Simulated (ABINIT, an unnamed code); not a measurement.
# B2O3 (Cmc2_1): bands and cutoff in G0W0 with ABINIT

Wanted: a converged G0W0 gap of B2O3 (Cmc2_1), or an estimate of the limit.

Calculated with ABINIT 10.8.3; LDA and many-body steps on it, plane waves.

## (1) Starting point

It takes space group Cmc2_1 (No. 36, orthorhombic). Conventional cell: a = 7.817 Å, b = 4.618 Å, c = 4.133 Å, α = 90.00°, β = 90.00°, γ = 90.00°. Nearest to B lie 4 O at 1.38 to 1.51 Å. Nearest to O lie 2 B at 1.38 Å. Nearest to O lie 3 B at 1.50 to 1.51 Å. Farther neighbours and most contacts between anions are not listed.

The cell and positions are those that the Materials Project relaxed with its own functionals (PBE, PBE+U or r2SCAN), kept fixed.

## (2) Empty states on the mesh, 3×3×2 mesh, 159 bands

This step: ABINIT 10.8.3; DFT, LDA, plane waves, norm-conserving pseudopotentials.

The sums over transitions need many empty states on a uniform mesh; this step solves for them.

run.abi reads:

```
acell 3*1.0 Angstrom
rprim 
  3.908652957500 -2.309224812200 0.000000000000
  3.908652957500 2.309224812200 0.000000000000
  0.000000000000 0.000000000000 4.133428500000
ntypat 2
znucl 5 8
natom 10
typat 1 1 1 1 2 2 2 2 2 2
xred 
  0.324448730000 0.005559930000 0.432205470000
  0.675551270000 0.994440070000 0.932205470000
  0.005559930000 0.324448730000 0.932205470000
  0.994440070000 0.675551270000 0.432205470000
  0.245118930000 0.754881070000 0.499814370000
  0.754881070000 0.245118930000 0.999814370000
  0.660523020000 0.921122190000 0.581586350000
  0.339476980000 0.078877810000 0.081586350000
  0.921122190000 0.660523020000 0.081586350000
  0.078877810000 0.339476980000 0.581586350000
pp_dirpath "pseudos"
pseudos "B.upf, O.upf"
ecut 36
ngkpt 3 3 2
nshiftk 1
shiftk 0 0 0
kptopt 1
chksymbreak 0
iscf -2
irdden 1
istwfk *1
nband 159
nbdbuf 14
tolwfr 1e-09
nstep 60
prtvol 0
indata_prefix "in"
outdata_prefix "out"
tmpdata_prefix "tmp"
```

Started as:

```bash
$ OMP_NUM_THREADS=1 mpirun -n 4 abinit run.abi > log
```

Numbers of over 12 decimals in the logs are rounded to 6 here.

The log of the run:

```text
.Version 10.8.3 of ABINIT. v10.8.2 released Aug 2026.

 Symmetries : space group Cm c 2_1 (# 36); Bravais oC (1-face-center ortho.)
[... echo of the input left out ...]
== DATASET  1 ==================================================================
-   mpi_nproc: 4, omp_nthreads: 1 (-1 if OMP is not activated)

--- !DatasetInfo
iteration_state: {dtset: 1, }
dimensions: {natom: 10, nkpt: 8, mband: 159, nsppol: 1, nspinor: 1, nspden: 1, mpw: 5220, }
cutoff_energies: {ecut:  36.0, pawecutdg:  -1.0, }
[...]
2.59338    2.59877    2.61276    2.64114    2.66971    2.68570    2.70913    2.71653
   2.73080    2.73265    2.75720    2.80515    2.83609    2.83799    2.83945    2.84624
   2.85639    2.87891    2.93108    2.93142    2.93397    2.94092    2.96801
 prteigrs : prtvol=0 or 1, do not print more k-points.

== END DATASET(S) ==============================================================
================================================================================

 -outvars: echo values of variables after computation  --------
            nband         159
             nkpt           8
          spgroup          36
 [... the other variables as echoed above ...]

 Calculation completed.
```

The job ended after 66 s (4 MPI ranks of Intel Xeon 6975P-C (Granite Rapids), shared host; peak memory 0.47 GiB).

This step gave:

```
gap                                                           : 8.480 eV
k of the valence top                                          : 0, 0, 0.5
k of the conduction bottom                                    : 0, 0, 0
least direct gap                                              : 8.726 eV
k points computed                                             : 8
lowest point of the top converged band, above the valence top : 71.4797 eV
```

On this mesh the gap is 8.480 eV.

The density comes from a self-consistent run that is not shown.

## (3) Screening, 3×3×2 mesh, 39 bands, screening to 62.6 eV

The RPA dielectric matrix is built and inverted for each q.

This step: RPA screening on LDA, plane waves, norm-conserving pseudopotentials.

run.abi: that of step 2 with these lines changed.

```diff
@@ -28,10 +28,11 @@
 chksymbreak 0
-iscf -2
-irdden 1
 istwfk *1
-nband 159
-nbdbuf 14
-tolwfr 1e-09
-nstep 60
-prtvol 0
+occopt 1
+irdwfk 1
+optdriver 3
+nband 39
+ecuteps 2.3
+inclvkb 2
+awtr 1
+symchi 1
 indata_prefix "in"
```

The log of the run:

```text
.Version 10.8.3 of ABINIT. v10.8.2 released Aug 2026.

 Symmetries : space group Cm c 2_1 (# 36); Bravais oC (1-face-center ortho.)
[... echo of the input left out ...]
== DATASET  1 ==================================================================
-   mpi_nproc: 4, omp_nthreads: 1 (-1 if OMP is not activated)

--- !DatasetInfo
iteration_state: {dtset: 1, }
dimensions: {natom: 10, nkpt: 8, mband: 39, nsppol: 1, nspinor: 1, nspden: 1, mpw: 5220, }
cutoff_energies: {ecut:  36.0, pawecutdg:  -1.0, }
electrons: {nelect:   4.80000000E+01, charge:   0.00000000E+00, occopt:   1.00000000E+00, tsmear:   1.00000000E-02, }

 SCREENING: Calculation of the susceptibility and dielectric matrices

 Based on a program developped by R.W. Godby, V. Olevano, G. Onida, and L. Reining.
 Incorporated in ABINIT by V. Olevano, G.-M. Rignanese, and M. Torrent.
.Using double precision arithmetic ; gwpc =  8

[... cell and pseudopotentials left out ...]
--------------------------------------------------------------------------------

 ==== K-mesh for the wavefunctions ====
 Number of points in the irreducible wedge :     8
[... list of points left out ...]
 Together with  4 symmetry operations and time-reversal symmetry
 yields    18 points in the full Brillouin Zone.

 ==== Q-mesh for the screening function ====
 Number of points in the irreducible wedge :     8
[... list of points left out ...]
 Together with  4 symmetry operations and time-reversal symmetry
 yields    18 points in the full Brillouin Zone.

 setmesh: FFT mesh size selected  =    36x   36x   30
          total number of points  =        38880

 vcoul_init : cutoff-mode = AUXILIARY_FUNCTION
 q-points for optical limit:   1
     1)      0.000010    0.000020    0.000030

- screening: taking advantage of time-reversal symmetry
- Maximum band index for partially occupied states nbvw = 24
- Remaining bands to be divided among processors   nbcw = 15
- Number of bands treated by each node ~3

 Number of electrons calculated from density =   48.0000; Expected =   48.0000
 average of density, n =  0.095326
 r_s =    1.3580
 omega_plasma =   29.7825 [eV]

 calculating chi0 at frequencies [eV] :
  1    0.000000E+00    0.000000E+00
  2    0.000000E+00    2.978249E+01

--------------------------------------------------------------------------------
  q-point number  1        q = ( 0.000000, 0.000000, 0.000000) [r.l.u.]
--------------------------------------------------------------------------------
[... chi0 elements left out ...]
 For q-point:  0.000010 0.000020 0.000030
  dielectric constant =   2.6257
  dielectric constant without local fields =   2.6750

  Average fulfillment of the sum rule on Im[epsilon] for q-point    1 :     15.32  [%]
[... wings left out ...]
  q-point number  2        q = ( 0.333333, 0.000000, 0.000000) [r.l.u.]
--------------------------------------------------------------------------------
[... chi0 elements left out ...]
  Average fulfillment of the sum rule on Im[epsilon] for q-point    2 :     26.03  [%]

 [... 6 further q-points ...]
```

Elapsed: 14 s, on 4 MPI ranks; peak memory 0.99 GiB; 57 s of CPU time.

Numbers from this step:

* ε∞ with local fields, on this mesh, along the program's q direction: 2.626
* the same without local fields: 2.675
* plasma frequency: 29.78 eV
* plane waves in the screening matrix: 71

Local fields lower ε∞ by 2 %. On a Γ-centred mesh this coarse the value itself is usually too large, while a short band sum pulls it down.

## (4) 39 bands, 62.6 eV

The self-energy is evaluated for the states that the input lists, and the levels follow from it, in one-shot runs by the linearised quasiparticle equation.

This step: G0W0 on LDA, plane waves, norm-conserving pseudopotentials.

run.abi: that of step 3 with these lines changed.

```diff
@@ -31,8 +31,17 @@
 irdwfk 1
-optdriver 3
+optdriver 4
 nband 39
+gwcalctyp 0
+ecutsigx 36
+symsigma 1
+nkptgw 2
+kptgw 
+  0.0000000000 0.0000000000 0.5000000000
+  0.0000000000 0.0000000000 0.0000000000
+bdgw 
+  23 26
+  23 26
 ecuteps 2.3
-inclvkb 2
-awtr 1
-symchi 1
+irdscr 1
+ppmodel 1
 indata_prefix "in"
```

The log of the run:

```text
.Version 10.8.3 of ABINIT. v10.8.2 released Aug 2026.

 Symmetries : space group Cm c 2_1 (# 36); Bravais oC (1-face-center ortho.)
[... echo of the input left out ...]
== DATASET  1 ==================================================================
-   mpi_nproc: 4, omp_nthreads: 1 (-1 if OMP is not activated)

--- !DatasetInfo
iteration_state: {dtset: 1, }
dimensions: {natom: 10, nkpt: 8, mband: 39, nsppol: 1, nspinor: 1, nspden: 1, mpw: 5220, }
cutoff_energies: {ecut:  36.0, pawecutdg:  -1.0, }
electrons: {nelect:   4.80000000E+01, charge:   0.00000000E+00, occopt:   1.00000000E+00, tsmear:   1.00000000E-02, }

 SIGMA: Calculation of the GW corrections

 Based on a program developped by R.W. Godby, V. Olevano, G. Onida, and L. Reining.
 Incorporated in ABINIT by V. Olevano, G.-M. Rignanese, and M. Torrent.
.Using double precision arithmetic ; gwpc =  8

[... cell and pseudopotentials left out ...]
--------------------------------------------------------------------------------

 ==== K-mesh for the wavefunctions ====
 Number of points in the irreducible wedge :     8
[... list of points left out ...]
 Together with  4 symmetry operations and time-reversal symmetry
 yields    18 points in the full Brillouin Zone.

 ==== Q-mesh for screening function ====
 Number of points in the irreducible wedge :     8
[... list of points left out ...]
 Together with  4 symmetry operations and time-reversal symmetry
 yields    18 points in the full Brillouin Zone.

 vcoul_init : cutoff-mode = AUXILIARY_FUNCTION
 q-points for optical limit:   1
     1)      0.000010    0.000020    0.000030
 setmesh: FFT mesh size selected  =    54x   54x   48
          total number of points  =       139968

 Number of electrons calculated from density =   48.0000; Expected =   48.0000
 average of density, n =  0.095326
 r_s =    1.3580
 omega_plasma =   29.7825 [eV]

 === KS Band Gaps ===
  >>>> For spin  1
   Minimum direct gap =   8.7260 [eV], located at k-point      :   0.0000  0.0000  0.0000
   Fundamental gap    =   8.4803 [eV], Top of valence bands at :   0.0000  0.0000  0.5000
                                       Bottom of conduction at :   0.0000  0.0000  0.0000
 SIGMA fundamental parameters:
 PLASMON POLE MODEL  1
 number of plane-waves for SigmaX                 5217
 number of plane-waves for SigmaC and W             71
 number of plane-waves for wavefunctions          5217
 number of bands                                    39
 number of independent spin polarizations            1
 number of spinorial components                      1
 number of k-points in IBZ                           8
 number of q-points in IBZ                           8
 number of symmetry operations                       4
 number of k-points in BZ                           18
 number of q-points in BZ                           18
 number of frequencies for dSigma/dE                 9
 frequency step for dSigma/dE [eV]                0.25
 number of omega for Sigma on real axis              0
 max omega for Sigma on real axis  [eV]           0.00
 zcut for avoiding poles [eV]                     0.10

 EPSILON^-1 parameters (SCR file):
 dimension of the eps^-1 matrix on file             71
 dimension of the eps^-1 matrix used                71
 number of plane-waves for wavefunctions          5217
 number of bands                                    39
 number of q-points in IBZ                           8
 number of frequencies                               2
 number of real frequencies                          1
 number of imag frequencies                          1

 matrix elements of self-energy operator (all in [eV])

 Perturbative Calculation

--- !SelfEnergy_ee
iteration_state: {dtset: 1, }
kpoint     : [   0.000,    0.000,    0.500, ]
spin       : 1
KS_gap     :    8.902
QP_gap     :   13.672
Delta_QP_KS:    4.769
data: !SigmaeeData |
     Band     E0 <VxcDFT>   SigX SigC(E0)      Z dSigC/dE  Sig(E)    E-E0       E
       23   2.829 -20.333 -26.297   4.342   0.831  -0.203 -21.682  -1.348   1.481
       24   2.829 -20.333 -26.297   4.342   0.831  -0.203 -21.682  -1.348   1.481
       25  11.732 -14.103  -7.502  -2.685   0.874  -0.145 -10.682   3.421  15.153
       26  11.732 -14.103  -7.502  -2.685   0.874  -0.145 -10.682   3.421  15.153

--- !SelfEnergy_ee
iteration_state: {dtset: 1, }
kpoint     : [   0.000,    0.000,    0.000, ]
spin       : 1
KS_gap     :    8.726
QP_gap     :   12.715
Delta_QP_KS:    3.989
data: !SigmaeeData |
     Band     E0 <VxcDFT>   SigX SigC(E0)      Z dSigC/dE  Sig(E)    E-E0       E
       23   2.556 -19.749 -25.747   4.306   0.831  -0.203 -21.155  -1.407   1.149
       24   2.584 -20.087 -25.786   4.163   0.831  -0.203 -21.365  -1.278   1.306
       25  11.310 -12.945  -7.364  -2.510   0.883  -0.132 -10.234   2.712  14.021
       26  11.836 -13.185  -6.755  -2.482   0.876  -0.141  -9.724   3.460  15.296

== END DATASET(S) ==============================================================
================================================================================

 -outvars: echo values of variables after computation  --------
           etotal      0.0000000000E+00
            nband          39
             nkpt           8
          spgroup          36
 [... the other variables as echoed above ...]

 Calculation completed.
```

Wall time 4.3 s (4 MPI ranks); peak memory 0.91 GiB.

This step gave:

```yaml
g0w0_gap_on_the_points_computed: 12.54 eV
starting_gap_on_the_mesh: 8.480 eV
k_of_the_valence_top: 0, 0, 0.5
k_of_the_conduction_bottom: 0, 0, 0
z_at_the_valence_top: 0.831
z_at_the_conduction_bottom: 0.883
least_direct_g0w0_gap_on_the_computed_points: 12.71 eV
```

The gap on the mesh goes from 8.48 eV to 12.54 eV, a correction of +4.06 eV.

## (5) Screening, 3×3×2 mesh, 73 bands, screening to 114.3 eV

This step: RPA screening on LDA, plane waves, norm-conserving pseudopotentials.

run.abi: that of step 4 with these lines changed.

```diff
@@ -31,17 +31,8 @@
 irdwfk 1
-optdriver 4
-nband 39
-gwcalctyp 0
-ecutsigx 36
-symsigma 1
-nkptgw 2
-kptgw 
-  0.0000000000 0.0000000000 0.5000000000
-  0.0000000000 0.0000000000 0.0000000000
-bdgw 
-  23 26
-  23 26
-ecuteps 2.3
-irdscr 1
-ppmodel 1
+optdriver 3
+nband 73
+ecuteps 4.2
+inclvkb 2
+awtr 1
+symchi 1
 indata_prefix "in"
```

The log of the run:

```text
.Version 10.8.3 of ABINIT. v10.8.2 released Aug 2026.

 Symmetries : space group Cm c 2_1 (# 36); Bravais oC (1-face-center ortho.)
[... echo of the input left out ...]
== DATASET  1 ==================================================================
-   mpi_nproc: 4, omp_nthreads: 1 (-1 if OMP is not activated)

--- !DatasetInfo
iteration_state: {dtset: 1, }
dimensions: {natom: 10, nkpt: 8, mband: 73, nsppol: 1, nspinor: 1, nspden: 1, mpw: 5220, }
cutoff_energies: {ecut:  36.0, pawecutdg:  -1.0, }
electrons: {nelect:   4.80000000E+01, charge:   0.00000000E+00, occopt:   1.00000000E+00, tsmear:   1.00000000E-02, }

 SCREENING: Calculation of the susceptibility and dielectric matrices

 Based on a program developped by R.W. Godby, V. Olevano, G. Onida, and L. Reining.
 Incorporated in ABINIT by V. Olevano, G.-M. Rignanese, and M. Torrent.
.Using double precision arithmetic ; gwpc =  8

[... cell and pseudopotentials left out ...]
--------------------------------------------------------------------------------

 ==== K-mesh for the wavefunctions ====
 Number of points in the irreducible wedge :     8
[... list of points left out ...]
 Together with  4 symmetry operations and time-reversal symmetry
 yields    18 points in the full Brillouin Zone.

 ==== Q-mesh for the screening function ====
 Number of points in the irreducible wedge :     8
[... list of points left out ...]
 Together with  4 symmetry operations and time-reversal symmetry
 yields    18 points in the full Brillouin Zone.

 setmesh: FFT mesh size selected  =    32x   32x   30
          total number of points  =        30720

 vcoul_init : cutoff-mode = AUXILIARY_FUNCTION
 q-points for optical limit:   1
     1)      0.000010    0.000020    0.000030

- screening: taking advantage of time-reversal symmetry
- Maximum band index for partially occupied states nbvw = 24
- Remaining bands to be divided among processors   nbcw = 49
- Number of bands treated by each node ~12

 Number of electrons calculated from density =   48.0000; Expected =   48.0000
 average of density, n =  0.095326
 r_s =    1.3580
 omega_plasma =   29.7825 [eV]

 calculating chi0 at frequencies [eV] :
  1    0.000000E+00    0.000000E+00
  2    0.000000E+00    2.978249E+01

--------------------------------------------------------------------------------
  q-point number  1        q = ( 0.000000, 0.000000, 0.000000) [r.l.u.]
--------------------------------------------------------------------------------
[... chi0 elements left out ...]
 For q-point:  0.000010 0.000020 0.000030
  dielectric constant =   2.9176
  dielectric constant without local fields =   3.0609

  Average fulfillment of the sum rule on Im[epsilon] for q-point    1 :     37.73  [%]
[... wings left out ...]
  q-point number  2        q = ( 0.333333, 0.000000, 0.000000) [r.l.u.]
--------------------------------------------------------------------------------
[... chi0 elements left out ...]
  Average fulfillment of the sum rule on Im[epsilon] for q-point    2 :     50.91  [%]

 [... 6 further q-points ...]
```

Wall time 43 s (4 MPI ranks); peak memory 1.1 GiB.

This step gave:

```
ε∞ with local fields, on this mesh, along the program's q direction : 2.918
the same without local fields                                       : 3.061
plasma frequency                                                    : 29.78 eV
plane waves in the screening matrix                                 : 201
```

(Part 1 of 2 ends here.)

[Paths, hosts, dates, memory and timing lines, banners, echoed tables and standing remarks are left out of the program output.]

[Logs are printed without paths, hosts, clocks, repeated set-up lines and the standing remarks that a program may print on its own settings, such as how far it seeks lower states.]

[Runs of the session that timed out or met a known fault of the program may be left out.]

[Hosts, paths, dates, database ids (printed as entryN), source tags and the programs' standing remarks are cut or masked in the printed files.]

[G0W0 gaps are taken among the corrected bands and points alone; a level outside them can change the order at an edge.]

[Where the unnamed code stands beside ABINIT at settings called matched, ABINIT's density can come from a denser mesh and the files from another edition; pairs whose starting gaps differed by over 0.03 eV were left out, so agreement reads better than it is.]
